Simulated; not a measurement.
## The (110) face of fcc Pd (8-atom slab): surface electronic structure

Aim: the bands that angle-resolved photoemission would see on the (110) face of fcc Pd (8-atom slab), and the vacuum level.

Calculated with an electronic-structure code; DFT, PBE, plane-wave PAW, default files, scalar-relativistic, in the first sound run; inputs show where later runs differ.

### 1. The starting structure

It takes space group Fm-3m (No. 225, cubic). The conventional cell has a = 3.893 Å, b = 3.893 Å, c = 3.893 Å, α = 90.00°, β = 90.00°, γ = 90.00°. Nearest to Pd lie 12 Pd at 2.75 Å.

### 2. The crystal that the slab is cut from

The crystal itself, as given and without relaxation, is the reference for what the surface changes.

The input, input.yaml:

```yaml
crystal:
  lattice:
    - [0.0, 1.9465, 1.9465]
    - [1.9465, 0.0, 1.9465]
    - [1.9465, 1.9465, 0.0]
  atoms:
    - { symbol: Pd, position: [0.0, 0.0, 0.0] }
kpoints:
  mp_grid: { grid: [18, 18, 18] }
scf:
  occupations: { method: fermi_dirac, width: 0.05 }
  n_extra_bands: 12
hamiltonian:
  xc: pbe
  pseudopotentials: { kind: paw }
output:
  forces: true
  stress: true
  dos:
    projected: true
    de: 0.05
    e_range: [-30, 12]
    nscf_kmesh: { grid: [24, 24, 24] }
```

Started as:

```console
dft run input.yaml --threads 8 --pin off --max-ram 20480MiB --backend cpu --events-out ev --progress --plain --runs-dir out
```

Numbers of over 12 decimals in the logs are rounded to 6 here.

What it wrote:

```text
scf.n_extra_bands = 12 over 9 filled bands (N_el = 18.0): the run solves 21 bands
Engine: dft, aarch64-unknown-linux-gnu
Pseudopotentials: kind: paw
Pseudopotential: Pd, paw, valence charge 18, recommended cutoff 420 eV (normal), Pd.paw
Functional definition: PBE
  parameter kappa = 0.804
  parameter beta = 0.066725
  exchange = pbe_x(kappa = kappa, mu = beta*pi^2/3)
  correlation = pbe_c(beta = beta)
Crystal: 1 atoms, lattice volume = 14.750 Å³
Basis set: ecut = 420 eV, 283 PW (Γ), exchange–correlation on 40×40×40 points (8 copies of the dense FFT grid, shifted against one another)
Bands: 21, of which v1, the nominal top of the filled ones, is band 9 counted from 1 (8 counted from 0)
Symmetry: 48 space group operations
Space group: Fm-3m (ITA 225), of the structure as read, at distance tolerance 2.5e-5 Å
k-points: 195 of 5832
Non-local potential: Pd, projectors of the file, l = 0: 2, l = 1: 2, l = 2: 2, l = 3: 1
PAW form: soft (Blöchl's): semilocal exchange-correlation on the pseudo side does not see the compensation charge
PAW one-centre angular grid: Pd, 590 points (default); XC on 64 Gauss nodes
Initial density: superposition of atomic densities (neutral atoms: chi_scale 0, normalization atom), corrected by the library's trained network
Initial wavefunctions: pseudopotential atomic-orbital guess
Functional: x = pbe(κ = 0.804, μ = 0.219515), c = pbe(β = 0.066725)
SCF iter   1: F=—  HF=-6972.849435 eV  |F-HF|=—  |Δ(HF+E_count)|=         —  Δρ=4.26e-3  dr2=1.60e-3  ethr=1.77e-3  ⟨swp⟩=5.4  Hψ=20365  notcnv=0  defer=604
preconditioner: auto → none  [metal: Δε(μ)=0.008 eV  Ē_g=27.953 eV  σ=0.050 eV  W_gap=0.04  n_scr=8 (ndim 8)  ℏωp=30.6 eV  f_vac=0.000  D(μ)=2.25/eV (n_scr^D=26)  sad-step TF]
SCF iter   2: F=—  HF=-6972.849257 eV  |F-HF|=—  |Δ(HF+E_count)|=   1.78e-4  Δρ=1.89e-3  dr2=1.77e-4  ethr=8.91e-6  ⟨swp⟩=1.3  Hψ=5729  notcnv=0  defer=1047
SCF iter   3: F=—  HF=-6972.849343 eV  |F-HF|=—  |Δ(HF+E_count)|=   8.68e-5  Δρ=5.41e-4  dr2=2.23e-5  ethr=9.86e-7  ⟨swp⟩=1.0  Hψ=2851  notcnv=0  defer=1047
SCF iter   4: F=—  HF=-6972.849348 eV  |F-HF|=—  |Δ(HF+E_count)|=   5.03e-6  Δρ=5.60e-5  dr2=1.64e-7  ethr=1.24e-7  ⟨swp⟩=2.4  Hψ=3816  notcnv=0  defer=1047
iter 5 did not close the SCF: its close was put off for the readings that it lacked (scf_convergence_deferred on its scf_iter line)
SCF iter   5: F=-6972.849349 eV  HF=-6972.849349 eV  |F-HF|=3.79e-9  |Δ(HF+E_count)|=   1.26e-7  Δρ=7.99e-6  dr2=6.58e-9  ethr=9.08e-10  ⟨swp⟩=2.2  Hψ=4458  notcnv=0  defer=1047
SCF iter   6: F=-6972.849349 eV  HF=-6972.849349 eV  |F-HF|=6.28e-11  |Δ(HF+E_count)|=   1.54e-9  Δρ=1.40e-6  dr2=1.52e-10  ethr=3.66e-11  ⟨swp⟩=7.1  Hψ=17448  notcnv=0
SCF 1 converged in 6 iterations: F = -6972.849349 eV  dr2 = 1.52e-10
  greatest PAW one-centre occupation: 0.999 electrons in one spin orbital (limit 2), on the Pd atom at site 0 (counted from 0), in its partial waves of l = 0
NSCF: frozen V_eff on 413 k-points
SCF converged after 6 iterations
Free energy (F): -6972.849349 eV
Harris-Foulkes:  -6972.849349 eV  (|F-HF|=6.28e-11)
Internal energy: -6972.831296 eV  (E = F + TS)
E sigma→0 (E₀):  -6972.840322 eV
Entropy (-TS):   -0.018053 eV (-18.053 meV/atom)
Fermi energy:    19.821752 eV
--- Per-component energies (eV) ---
  E_band       = -136.409495
  E_kinetic    = 514.030201
  E_local      = -1748.862033  (includes V_loc(G=0)·N_el)
  E_nonlocal   = 217.106812
  E_hartree    = 711.316570
  E_xc         = -168.899116
  E_vxc        = -211.936504  (∫ρ·V_xc dr)
  E_paw        = -3750.207521  (= ΣΔE_a)
  E_vpaw       = -329.381899  (= ΣTr[D̂ρ^β])
  E_aug_tail   = 0.000238  (compensation charges beyond the density's cutoff)
  E_ewald      = -2747.316447
  E_smearing   = -0.018053  (= −TS)
  E_closure    = 0.000000  (closes the sum)
  Σ components = -6972.849349   (vs F -6972.849349, Δ=0.00e0)
--- Forces (eV/Å), atoms counted from 1 ---
  atom   1  Pd     0.00000000     0.00000000    -0.00000000
  max |Σ_I F_I| component: 6.37e-32 eV/Å
--- Stress (GPa, compression-positive) ---
        7.092858      -0.000000       0.000000
       -0.000000       7.092858       0.000000
        0.000000       0.000000       7.092858
  P = ⅓ Tr σ = 7.0929 GPa (70.929 kbar)
--- Band table (eV; the first three rows and the last of 195) ---
  k-point 0: bands = [... 5 lower, 16.9754, 16.9754, 16.9754, 18.5876, 18.5876, 36.8386, 41.5460, 41.5460, ... 8 higher]
  k-point 1: bands = [... 5 lower, 16.9351, 17.0148, 17.0148, 18.5685, 18.5685, 36.9588, 40.8237, 41.6769, ... 8 higher]
  k-point 2: bands = [... 5 lower, 16.8347, 17.1174, 17.1174, 18.5286, 18.5286, 37.2319, 39.3326, 42.0496, ... 8 higher]
  k-point 194: bands = [... 5 lower, 16.0773, 16.8223, 18.5436, 20.1133, 27.9768, 29.4614, 30.1782, 31.4541, ... 8 higher]
```

The job ended after 1.1 s (8 threads of Arm Neoverse V2, shared host; peak memory 0.31 GiB).

In the SCF lines HF is the Harris–Foulkes energy and dr2 the Hartree energy of the density residual, in eV; the loop may stop once dr2 is under the threshold and the program's other checks hold. Hψ counts applications of the Hamiltonian.

Numbers from this step:

```
free energy                                    : -6972.8493 eV
energy at zero smearing                        : -6972.8403 eV
smearing term TS                               : 0.01805 eV
Fermi energy                                   : 19.82 eV
symmetry operations                            : 48
pressure                                       : 7.093 GPa
zero of energy                                 : Fermi level
share of occupied states in no projected shell : 0.063 of the occupied states in the window
DOS at the Fermi level                         : 2.371 states/eV/cell
```

This run's widths, added to any smearing of the DOS itself: Gaussian 0.35 eV, Lorentzian 0.1 eV plus 0.05 an eV of depth. Intensity against binding energy, zero at the Fermi level; values in % of the maximum within 13 eV:

```
binding energy (eV)  21.2 eV  40.8 eV  1486.7 eV  5414.7 eV
               -1.0     1.81     1.81       1.81       1.82
               -0.5     4.24     4.24       4.24       4.24
                0.0     55.8     55.8       55.8       55.8
                0.5     73.3     73.3       73.3       73.4
                1.0     70.8     70.8       70.8       70.9
                1.5     77.9     77.9       77.9       77.9
                2.0     72.3     72.3       72.3       72.4
                2.5     98.1     98.1       98.1       98.2
                3.0     78.7     78.7       78.7       78.7
                3.5     67.8     67.8       67.8       67.8
                4.0     66.3     66.3       66.3       66.3
                4.5     76.0     76.0       76.0       76.2
                5.0     49.1     49.1       49.2       49.7
                5.5     14.3     14.3       14.4       14.8
                6.0     4.79     4.73       4.84       5.14
                6.5     2.47     2.43       2.51       2.71
                7.0     1.53     1.51       1.55       1.65
                7.5     1.06     1.06       1.07       1.10
                8.0    0.798    0.796      0.801      0.814
                8.5    0.626    0.625      0.628      0.636
```

Maxima picked by a test of local sharpness, so broad peaks and shoulders can be missing; peaks within 0.45 eV of a curve's cut are left out. Valence peaks, by row:

```
photon energy (eV)  binding energy (eV)  height (% of the maximum within 13 eV)  main shell  its share (%)
              21.2                  4.5                                   76.22       Pd 4d          99.88
              21.2                 2.55                                     100       Pd 4d           99.9
              21.2                  1.4                                   78.86       Pd 4d          99.89
              21.2                 0.25                                   83.93       Pd 4d          99.91
              40.8                  4.5                                    76.2       Pd 4d          99.98
              40.8                 2.55                                     100       Pd 4d          99.99
              40.8                  1.4                                   78.85       Pd 4d          99.98
              40.8                 0.25                                   83.94       Pd 4d          99.99
              1487                  4.5                                   76.26       Pd 4d          99.75
              1487                 2.55                                     100       Pd 4d          99.82
              1487                  1.4                                   78.87       Pd 4d           99.8
              1487                 0.25                                   83.93       Pd 4d          99.84
              5415                  4.5                                   76.47       Pd 4d          99.05
              5415                 2.55                                     100       Pd 4d           99.4
              5415                  1.4                                   78.91       Pd 4d          99.32
              5415                 0.25                                   83.89       Pd 4d          99.45
```

The spectra weight each projected shell by its atomic cross section (Dirac–Hartree–Slater) and angular factor, for linear light with the analyser at 54.7° from the polarisation. Broadening, on top of any smearing of the DOS itself: a Gaussian of 0.35 eV and a Lorentzian of 0.1 eV plus 0.05 times the binding energy (full widths), Fermi edge at 300 K. Curves are cut 10 eV under the photon energy, above any shell that the free atom's threshold puts out of reach, or at the lower edge of the window: 8.7 eV at 21.2 eV, 8.7 eV at 40.8 eV, 8.7 eV at 1486.7 eV and 8.7 eV at 5414.7 eV. Dipole terms alone, which is rough above 3 keV; no background, satellites or final-state effects.

Share of each shell in the spectrum's area (%), by photon energy:

```
shell  21.2 eV  40.8 eV  1486.7 eV  5414.7 eV
Pd 4d     99.9    100.0       99.7       99.1
```

Cross sections used, in Mb an electron:

```
shell  21.2 eV  40.8 eV  1486.7 eV  5414.7 eV
Pd 4d      2.7      3.1     0.0016     2.7e-5
```

At this lattice the functional leaves a pressure of 7.1 GPa, which widens the bands against the functional's own equilibrium. At the Fermi level the DOS is 2.37 states/eV a cell, and on the broadened curves Pd 4d holds 96 % of the total there.

### 3. Relaxing the atoms

System of this step: Pd. The cell holds 8 atoms: 8 Pd. Its edges and angles: a = 3.893 Å, b = 2.753 Å, c = 23.635 Å, α = 90.0°, β = 90.0°, γ = 90.0°. It derives from Pd. How the cell was made: stoichiometric; both faces alike. Regions: L1, 1 atom (1 Pd); L2, 1 atom (1 Pd); L3, 1 atom (1 Pd); mid, 2 atoms (2 Pd); rest, 3 atoms (3 Pd). Vacuum lies along c.

Levels and vacuum steps follow bond lengths, so the atoms are relaxed first. 2 atoms are held to stand for the bulk.

The input, input.yaml:

```yaml
crystal:
  lattice:
    - [3.893, 0.0, 0.0]
    - [0.0, 2.7527666992, 0.0]
    - [0.0, 0.0, 23.6346834471]
  atoms:
    - { symbol: Pd, position: [1.0, 0.0, 0.7038251] }
    - { symbol: Pd, position: [0.5, 0.5, 0.645589357] }
    - { symbol: Pd, position: [1.0, 0.0, 0.587353614] }
    - { symbol: Pd, position: [0.5, 0.5, 0.529117871] }
    - { symbol: Pd, position: [1.0, 0.0, 0.470882129] }
    - { symbol: Pd, position: [0.5, 0.5, 0.412646386] }
    - { symbol: Pd, position: [1.0, 0.0, 0.354410643] }
    - { symbol: Pd, position: [0.5, 0.5, 0.2961749] }
kpoints:
  mp_grid: { grid: [8, 12, 1] }
scf:
  occupations: { method: fermi_dirac, width: 0.05 }
  n_extra_bands: 8
hamiltonian:
  xc: pbe
  pseudopotentials: { kind: paw }
output:
  forces: true
  write_potential: true
  volumetric_format: []
relax:
  f_tol: 0.03
  max_steps: 45
  constraints: [{ sites: [3, 4] }]
```

What it wrote:

```text
[...]
Crystal: 8 atoms, lattice volume = 253.282 Å³
Basis set: ecut = 420 eV, 4959 PW (Γ), exchange–correlation on 54×40×320 points (8 copies of the dense FFT grid, shifted against one another)
Bands: 80, of which v1, the nominal top of the filled ones, is band 72 counted from 1 (71 counted from 0)
Symmetry: 8 space group operations
[...]
k-points: 35 of 96
[...]
SCF iter   1: F=—  HF=-55780.691117 eV  |F-HF|=—  |Δ(HF+E_count)|=         —  Δρ=1.40e-2  dr2=4.26e0  ethr=1.77e-3  ⟨swp⟩=6.7  Hψ=10601  notcnv=0  defer=3
[...]
SCF iter   8: F=-55780.634987 eV  HF=-55780.634989 eV  |F-HF|=2.29e-6  |Δ(HF+E_count)|=   3.57e-6  Δρ=4.44e-5  dr2=9.16e-6  ethr=1.56e-8  ⟨swp⟩=10.8  Hψ=26488  notcnv=0
SCF 1 converged in 8 iterations: F = -55780.634987 eV  dr2 = 9.16e-6
[...]
relax step   1: F+E_penalty+E_count = -55780.63498694 eV  Δ(F+E_penalty+E_count) = +0.000e0 eV  max|allowed force component| = 5.637e-1 eV/Å  Δτ_max = 0.0000 Å  (8 SCF iters, dr2 threshold 2.25e-5 eV, accepted)
[...]
iter 1 solved again at ethr=5.04e-4 eV; its pass at ethr=3.10e-3 eV (dr2=7.25e-1 eV) is discarded
[...]
SCF iter   9: F=-55780.693222 eV  HF=-55780.693225 eV  |F-HF|=3.35e-6  |Δ(HF+E_count)|=   8.89e-7  Δρ=3.29e-5  dr2=4.49e-6  ethr=1.38e-8  ⟨swp⟩=11.7  Hψ=24053  notcnv=0
SCF 2 converged in 9 iterations: F = -55780.693222 eV  dr2 = 4.49e-6
relax step   2: F+E_penalty+E_count = -55780.69322170 eV  Δ(F+E_penalty+E_count) = -5.823e-2 eV  max|allowed force component| = 8.154e-2 eV/Å  Δτ_max = 0.1397 Å  (9 SCF iters, dr2 threshold 1.99e-5 eV, accepted)
SCF iter   1: F=—  HF=-55780.698806 eV  |F-HF|=—  |Δ(HF+E_count)|=         —  Δρ=2.35e-3  dr2=1.45e-2  ethr=1.99e-4  ⟨swp⟩=3.4  Hψ=5454  notcnv=0  defer=39
[...]
SCF iter  10: F=-55780.695708 eV  HF=-55780.695708 eV  |F-HF|=2.20e-9  |Δ(HF+E_count)|=   1.00e-8  Δρ=2.29e-6  dr2=2.24e-8  ethr=6.94e-11  ⟨swp⟩=9.4  Hψ=19667  notcnv=0
SCF 3 converged in 10 iterations: F = -55780.695708 eV  dr2 = 2.24e-8
relax step   3: F+E_penalty+E_count = -55780.69570797 eV  Δ(F+E_penalty+E_count) = -2.486e-3 eV  max|allowed force component| = 3.878e-3 eV/Å  Δτ_max = 0.0231 Å  (10 SCF iters, accepted)
NSCF: frozen V_eff on 35 k-points
the band table was solved once a step of the walk had ended and its energy, with any forces and stress, was formed, with the checks that follow a solve (12003 applications of the Hamiltonian). They found nothing against the state; the energy, forces and stress were not computed again (output.eigenvalues in the input reference)
WARN: The output density's exchange-correlation potential varies sharply where the density is thin. Do not read a vacuum level from v_tot or v_xc, or from such a field of the output density. On a cell that repeats whose density bears no net charge and no dipole along the vacuum's axis use v_es (v_loc + v_h of the components); under efield.dipole_correction with no amplitude use v_es + v_field, which holds any externa [...]
SCF converged after 10 iterations
Free energy (F): -55780.695708 eV
[...]
Internal energy: -55780.535753 eV  (E = F + TS)
E sigma→0 (E₀):  -55780.615731 eV
Entropy (-TS):   -0.159955 eV (-19.994 meV/atom)
Fermi energy:    6.660936 eV
[...]
--- Forces (eV/Å), atoms counted from 1 ---
  atom   1  Pd     0.00000000     0.00000000    -0.00175720
  atom   2  Pd     0.00000000     0.00000000     0.00387790
  atom   3  Pd    -0.00000000     0.00000000     0.00000557
  atom   4  Pd     0.00000000     0.00000000     0.15836764
  atom   5  Pd     0.00000000     0.00000000    -0.15836764
  atom   6  Pd    -0.00000000     0.00000000    -0.00000557
  atom   7  Pd     0.00000000     0.00000000    -0.00387790
  atom   8  Pd     0.00000000     0.00000000     0.00175720
  max |Σ_I F_I| component: 8.24e-18 eV/Å
--- Band table (eV; the first three rows and the last of 35) ---
  k-point 0: bands = [... 68 lower, 6.0727, 6.2909, 6.4693, 6.5431, 6.5933, 6.8020, 6.8552, 6.9200, ... 4 higher]
  k-point 1: bands = [... 68 lower, 6.1284, 6.2131, 6.3953, 6.4483, 6.5877, 6.7087, 6.9159, 6.9328, ... 4 higher]
  k-point 2: bands = [... 68 lower, 6.0441, 6.1098, 6.3185, 6.3574, 6.4959, 6.8633, 6.9215, 7.1264, ... 4 higher]
  k-point 34: bands = [... 68 lower, 6.7240, 6.7240, 6.8149, 6.8149, 8.5938, 8.5938, 10.2362, 10.2362, ... 4 higher]
--- Relaxed structure (3 steps of the walk, 3 accepted, 0 SCFs on fresh bases) ---
  F+E_penalty+E_count = -55780.69570797 eV   max|allowed force component| = 3.878e-3 eV/Å
  atoms:
    - { symbol: Pd, position: [1.0, 0, 0.705806] }
    - { symbol: Pd, position: [0.5, 0.5, 0.650523] }
    - { symbol: Pd, position: [1.0, 0, 0.589433] }
    - { symbol: Pd, position: [0.5, 0.5, 0.529117871] }
    - { symbol: Pd, position: [1.0, 0.0, 0.470882129] }
    - { symbol: Pd, position: [0.5, 0.5, 0.410567] }
    - { symbol: Pd, position: [1.0, 0, 0.349477] }
    - { symbol: Pd, position: [0.5, 0.5, 0.294194] }
```

Run time: 15 s. Hardware: 8 threads; peak memory 1.3 GiB.

The steps of the relaxation:

```
step  energy less that of the first step (eV)  largest force component (eV/Å)
   1                                   0.0000                          0.5637
   2                                  -0.0582                          0.0815
   3                                  -0.0607                          0.0039
```

Forces are held to the 8 operations that the run works with; a distortion that breaks them can't arise in this run.

The atoms that moved most (Å):

```
atom     dx     dy      dz  length
 Pd2  0.000  0.000   0.117   0.117
 Pd7  0.000  0.000  -0.117   0.117
 Pd6  0.000  0.000  -0.049   0.049
 Pd3  0.000  0.000   0.049   0.049
 Pd1  0.000  0.000   0.047   0.047
 Pd8  0.000  0.000  -0.047   0.047
```

Numbers from this step:

- free energy: -55780.6957 eV
- energy at zero smearing: -55780.6157 eV
- smearing term TS: 0.1600 eV
- Fermi energy: 6.661 eV
- symmetry operations: 8
- work function, upper face: 4.768 eV
- work function, lower face: 4.768 eV

The relaxation ends 7.6 meV an atom lower, with a largest force component of 0.0039 eV/Å on the free atoms.

[end of part 1 of 4]

[Logs are printed without paths, hosts, clocks, repeated set-up lines and the standing remarks that a program may print on its own settings, such as how far it seeks lower states.]

[Hosts, paths, dates, database ids (printed as entryN), source tags and the programs' standing remarks are cut or masked in the printed files.]

[Maps of the electrostatic potential energy from the program leave out the sawtooth potential of an applied field or a dipole correction, so their vacuum need not be flat; work functions include it.]
